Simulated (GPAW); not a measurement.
Planning a run of GPAW 26.7.0 on BN (Qingsongite). The input:

```python
import json
import numpy as np
from gpaw.mpi import world
from ase import Atoms
from gpaw import GPAW, PW, FermiDirac

atoms = Atoms(['B', 'N'],
    cell=[[0.0000000000, 1.8075000000, 1.8075000000],
      [1.8075000000, 0.0000000000, 1.8075000000],
      [1.8075000000, 1.8075000000, 0.0000000000]],
    scaled_positions=[[0.0000000000, 0.0000000000, 0.0000000000],
      [0.2500000000, 0.2500000000, 0.2500000000]],
    pbc=(True, True, True))
calc = GPAW(mode=PW(600),
    xc='PBE',
    kpts={'size': (12, 12, 12), 'gamma': True},
    occupations=FermiDirac(0.001),
    nbands=-7,
    convergence={'density': 1e-6, 'bands': -3},
    maxiter=100,
    txt='gs.txt')
atoms.calc = calc
res = {'energy': atoms.get_potential_energy()}
kpts = calc.get_ibz_k_points()
res['kpts'] = kpts
res['eigenvalues'] = [calc.get_eigenvalues(kpt=k) for k in range(len(kpts))]
res['n_electrons'] = calc.get_number_of_electrons()
calc.write('gs.gpw')

if world.rank == 0:
    with open('result.json', 'w') as f:
        json.dump(res, f, default=lambda x: x.tolist())
```

```sh
mpirun -n 8 gpaw python run.py
```

Estimate wall time and host memory on 8 MPI ranks of Intel Xeon at 2.50GHz (Skylake/Cascade Lake), shared host.

It took 33 s; on shared hardware allow 17 s to 66 s. Peak host memory was 1.1 GiB.

[Paths, hosts, dates, memory and timing lines, banners, echoed tables and standing remarks are left out of the program output.]

[Logs are printed without paths, hosts, clocks, repeated set-up lines and the standing remarks that a program may print on its own settings, such as how far it seeks lower states.]

[Runs of the session that timed out or met a known fault of the program may be left out.]

[Hosts, paths, dates, database ids (printed as entryN), source tags and the programs' standing remarks are cut or masked in the printed files.]
